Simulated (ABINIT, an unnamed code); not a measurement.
**HCl (Imm2): G0W0 with ABINIT, start to end**

Aim: the G0W0 gap of HCl (Imm2) on LDA, step by step.

Method: LDA and many-body steps on it, plane waves, in ABINIT 10.8.3.

### 1. Starting point

Symmetry: Imm2, No. 44, orthorhombic system. The conventional cell has a = 4.251 Å, b = 5.748 Å, c = 4.344 Å, α = 90.00°, β = 90.00°, γ = 90.00°. Nearest to H lie 1 Cl at 1.28 Å. Nearest to Cl lie 1 H at 1.28 Å. Farther neighbours and most contacts between anions are not listed.

The cell and positions are those that the Materials Project relaxed with its own functionals (PBE, PBE+U or r2SCAN), kept fixed.

### 2. Ground state

This step: ABINIT 10.8.3; DFT, LDA, plane waves, norm-conserving pseudopotentials.

The ground-state density comes first.

File run.abi:

```
acell 3*1.0 Angstrom
rprim 
  -2.125369000000 2.874181000000 2.171904000000
  2.125369000000 -2.874181000000 2.171904000000
  2.125369000000 2.874181000000 -2.171904000000
ntypat 2
znucl 1 17
natom 2
typat 1 2
xred 
  0.686524000000 0.686524000000 0.000000000000
  0.981476000000 0.981476000000 0.000000000000
pp_dirpath "pseudos"
pseudos "H.upf, Cl.upf"
ecut 31
ngkpt 6 6 6
nshiftk 1
shiftk 0 0 0
kptopt 1
chksymbreak 0
nband 9
occopt 1
tolvrs 1e-10
nstep 60
prtwf 0
optforces 0
optstress 0
indata_prefix "in"
outdata_prefix "out"
tmpdata_prefix "tmp"
```

On the command line:

```bash
$ OMP_NUM_THREADS=1 mpirun -n 4 abinit run.abi > log
```

Numbers of over 12 decimals in the logs are rounded to 6 here.

Log:

```text
.Version 10.8.3 of ABINIT. v10.8.2 released Aug 2026.

 Symmetries : space group Im m 2 (# 44); Bravais oI (body-center ortho.)
================================================================================
 Values of the parameters that define the memory need of the present run
     intxc =       0    ionmov =       0      iscf =       7    lmnmax =       6
     lnmax =       6     mgfft =      40  mpssoang =       3    mqgrid =    3001
     natom =       2  nloc_mem =       1    nspden =       1   nspinor =       1
    nsppol =       1      nsym =       4    n1xccc =    2501    ntypat =       2
    occopt =       1   xclevel =       1
-    mband =           9        mffmem =           1         mkmem =          12
       mpw =        2974          nfft =       64000          nkpt =          46
================================================================================
  Rough estimation (10% accuracy) of disk space for files :
================================================================================

--------------------------------------------------------------------------------
------------- Echo of variables that govern the present computation ------------
--------------------------------------------------------------------------------
 -outvars: echo values of preprocessed input variables --------
            acell      1.8897261259E+00  1.8897261259E+00  1.8897261259E+00 Bohr

      chksymbreak           0
             ecut      3.10000000E+01 Hartree
-          fftalg         312

              ixc       -1012
              kpt      0.00000000E+00  0.00000000E+00  0.00000000E+00
                       1.66666667E-01  0.00000000E+00  0.00000000E+00
                       3.33333333E-01  0.00000000E+00  0.00000000E+00
                       5.00000000E-01  0.00000000E+00  0.00000000E+00
                       0.00000000E+00  1.66666667E-01  0.00000000E+00
                       1.66666667E-01  1.66666667E-01  0.00000000E+00
                       3.33333333E-01  1.66666667E-01  0.00000000E+00
                       5.00000000E-01  1.66666667E-01  0.00000000E+00
                      -3.33333333E-01  1.66666667E-01  0.00000000E+00
   [... 35 further rows ...]
                      -3.33333333E-01 -3.33333333E-01  3.33333333E-01
                       5.00000000E-01  5.00000000E-01  5.00000000E-01
         kptrlatt        6    0    0      0    6    0      0    0    6
          kptrlen      4.74253480E+01
P           mkmem          12
            natom           2
            nband           9
            ngfft          40      40      40
             nkpt          46
            nstep          60
             nsym           4
           ntypat           2
              occ      2.000000  2.000000  2.000000  2.000000  0.000000  0.000000
[...]
optforces           0
        optstress           0
            prtwf           0
            rprim     -2.1253690000E+00  2.8741810000E+00  2.1719040000E+00
[...]
spgroup          44

           tolvrs      1.00000000E-10

             xred      6.8652400000E-01  6.8652400000E-01  4.2882701720E-18
[...]
znucl        1.00000   17.00000

================================================================================

 chkinp: Checking input parameters for consistency.

================================================================================
== DATASET  1 ==================================================================
-   mpi_nproc: 4, omp_nthreads: 1 (-1 if OMP is not activated)

--- !DatasetInfo
iteration_state: {dtset: 1, }
dimensions: {natom: 2, nkpt: 46, mband: 9, nsppol: 1, nspinor: 1, nspden: 1, mpw: 2974, }
cutoff_energies: {ecut:  31.0, pawecutdg:  -1.0, }
electrons: {nelect:   8.00000000E+00, charge:   0.00000000E+00, occopt:   1.00000000E+00, tsmear:   1.00000000E-02, }

 Real(R)+Recip(G) space primitive vectors, cartesian coordinates (Bohr,Bohr^-1):
 R(1)= -4.0163653  5.4314149  4.1043037  G(1)=  0.0000000  0.0920570  0.1218233
 R(2)=  4.0163653 -5.4314149  4.1043037  G(2)=  0.1244907  0.0000000  0.1218233
 R(3)=  4.0163653  5.4314149 -4.1043037  G(3)=  0.1244907  0.0920570  0.0000000
 Unit cell volume ucvol=  3.5813410E+02 bohr^3
 Angles (23,13,12)=  1.18921441E+02  9.31896065E+01  1.17435492E+02 degrees

 getcut: wavevector=  0.0000  0.0000  0.0000  ngfft=  40  40  40
         ecut(hartree)=     31.000   => boxcut(ratio)=   2.01947

--- Pseudopotential description ------------------------------------------------
- H Generated using ONCVPSP code by D. R. Hamann
-  1.00000   1.00000  180309                  znucl, zion, pspdat
12 -1012 1 -1 1180                            pspcod,pspxc,lmax,lloc,mmax
     nproj     2     1     0
  pspatm : epsatm=    0.35439867
         --- l  ekb(1:nproj) -->
[...]
1   -0.275071
 pspatm: atomic psp has been read  and splines computed

- Cl Generated using ONCVPSP code by D. R. Hamann
- 17.00000   7.00000  180309                  znucl, zion, pspdat
12 -1012 2 -1 1016                            pspcod,pspxc,lmax,lloc,mmax
     nproj     2     2     2
  pspatm : epsatm=    8.88507506
         --- l  ekb(1:nproj) -->
[...]
2   -2.920207   -0.831515
 pspatm: atomic psp has been read  and splines computed

   7.39157898E+01                                ecore*ucvol(ha*bohr**3)
--------------------------------------------------------------------------------

_setup2: Arith. and geom. avg. npw (full set) are    2953.449    2953.434

================================================================================

--- !BeginCycle
iteration_state: {dtset: 1, }
solver: {iscf: 7, nstep: 60, nline: 4, wfoptalg: 0, }
tolerances: {tolvrs: 1.00E-10, }

     iter   Etot(hartree)      deltaE(h)  residm     vres2
 ETOT  1  -16.986997186249    -1.699E+01 3.231E-02 2.948E+01
 ETOT  2  -16.997900027410    -1.090E-02 3.547E-03 1.165E+00
 ETOT  3  -16.998214972832    -3.149E-04 7.386E-04 2.151E-01
 ETOT  4  -16.998238548964    -2.358E-05 7.122E-05 4.569E-03
 ETOT  5  -16.998238689967    -1.410E-07 5.028E-05 3.124E-04
 ETOT  6  -16.998238702043    -1.208E-08 1.126E-05 2.966E-05
 ETOT  7  -16.998238704138    -2.095E-09 7.740E-06 2.600E-06
 ETOT  8  -16.998238704323    -1.849E-10 2.360E-06 4.415E-08
 ETOT  9  -16.998238704325    -2.004E-12 1.276E-06 5.426E-10
 ETOT 10  -16.998238704325    -4.619E-14 6.435E-07 3.448E-11

 At SCF step   10       vres2   =  3.45E-11 < tolvrs=  1.00E-10 =>converged.

--- !ResultsGS
iteration_state: {dtset: 1, }
comment   : Summary of ground state results
lattice_vectors:
- [ -4.0163653,   5.4314149,   4.1043037, ]
- [  4.0163653,  -5.4314149,   4.1043037, ]
- [  4.0163653,   5.4314149,  -4.1043037, ]
lattice_lengths: [   7.90422,    7.90422,    7.90422, ]
lattice_angles: [118.921,  93.190, 117.435, ] # degrees, (23, 13, 12)
lattice_volume:   3.5813410E+02
convergence: {deltae: -4.619E-14, res2:  3.448E-11, residm:  6.435E-07, diffor:  0.000E+00, }
etotal    :  -1.69982387E+01
entropy   :   0.00000000E+00
fermie    :  -1.51276788E-01
cartesian_stress_tensor: null
pressure_GPa: null
xred      :
- [  6.8652E-01,   6.8652E-01,   4.2883E-18,  H]
- [  9.8148E-01,   9.8148E-01,   3.5982E-17, Cl]
cartesian_forces: null
force_length_stats: {min: null, max: null, mean: null, }

 Integrated electronic density in atomic spheres:
 ------------------------------------------------
 Atom  Sphere_radius  Integrated_density
    1        2.00000          2.01480631
    2        2.00000          5.11190617
================================================================================

 ----iterations are completed or convergence reached----

 Mean square residual over all n,k,spin=   35.486E-10; max=  64.352E-08
 reduced coordinates (array xred) for    2 atoms
       0.686524000000      0.686524000000      0.000000000000
       0.981476000000      0.981476000000      0.000000000000
 rms dE/dt=  0.0000E+00; max dE/dt=  0.0000E+00; dE/dt below (all hartree)
    1       0.000000000000      0.000000000000      0.000000000000
    2       0.000000000000      0.000000000000      0.000000000000

 cartesian coordinates (angstrom) at end:
    1      0.000000    -0.000000     2.982128
    2      0.000000     0.000000     4.263343
 length scales=  1.889726125908  1.889726125908  1.889726125908 bohr
              =  1.000000000000  1.000000000000  1.000000000000 angstroms
 prteigrs : about to open file out_EIG
 Fermi (or HOMO) energy (hartree) =  -0.15128   Average Vxc (hartree)=  -0.24360
 Eigenvalues (hartree) for nkpt=  46  k points:
 kpt#   1, nband=  9, wtk=  0.00463, kpt=  0.0000  0.0000  0.0000 (reduced coord)
  -0.65387   -0.28836   -0.15162   -0.15128    0.02526    0.16353    0.27094    0.30389
   0.33355
 prteigrs : prtvol=0 or 1, do not print more k-points.

--- !EnergyTerms
iteration_state     : {dtset: 1, }
comment             : Components of total free energy in Hartree
kinetic             :  6.04502886724508E+00
hartree             :  4.30758697992911E+00
xc                  : -4.74710327230213E+00
Ewald energy        : -9.88677228700087E+00
psp_core            :  2.06391376312545E-01
local_psp           : -1.51051018146092E+01
non_local_psp       :  2.18173144610020E+00
total_energy        : -1.69982387043252E+01
total_energy_eV     : -4.62545638884778E+02
band_energy         : -2.57755276071802E+00

== END DATASET(S) ==============================================================
================================================================================

 -outvars: echo values of variables after computation  --------
           etotal     -1.6998238704E+01
            nband           9
             nkpt          46
          spgroup          44
 [... the other variables as echoed above ...]

 Calculation completed.
```

It took 9.4 s on 4 MPI ranks of Intel Xeon Platinum 8488C (Sapphire Rapids), shared host; peak memory 0.33 GiB; 37 s of CPU time.

This step gave:

```
total energy               : -462.5456 eV
gap                        : 4.804 eV
k of the valence top       : 0, 0, 0
k of the conduction bottom : 0, 0, 0
least direct gap           : 4.804 eV
```

The gap is direct, at Γ.

[end of part 1 of 3]

[Paths, hosts, dates, memory and timing lines, banners, echoed tables and standing remarks are left out of the program output.]

[Logs are printed without paths, hosts, clocks, repeated set-up lines and the standing remarks that a program may print on its own settings, such as how far it seeks lower states.]

[Runs of the session that timed out or met a known fault of the program may be left out.]

[Hosts, paths, dates, database ids (printed as entryN), source tags and the programs' standing remarks are cut or masked in the printed files.]

[G0W0 gaps are taken among the corrected bands and points alone; a level outside them can change the order at an edge.]

[Where the unnamed code stands beside ABINIT at settings called matched, ABINIT's density can come from a denser mesh and the files from another edition; pairs whose starting gaps differed by over 0.03 eV were left out, so agreement reads better than it is.]
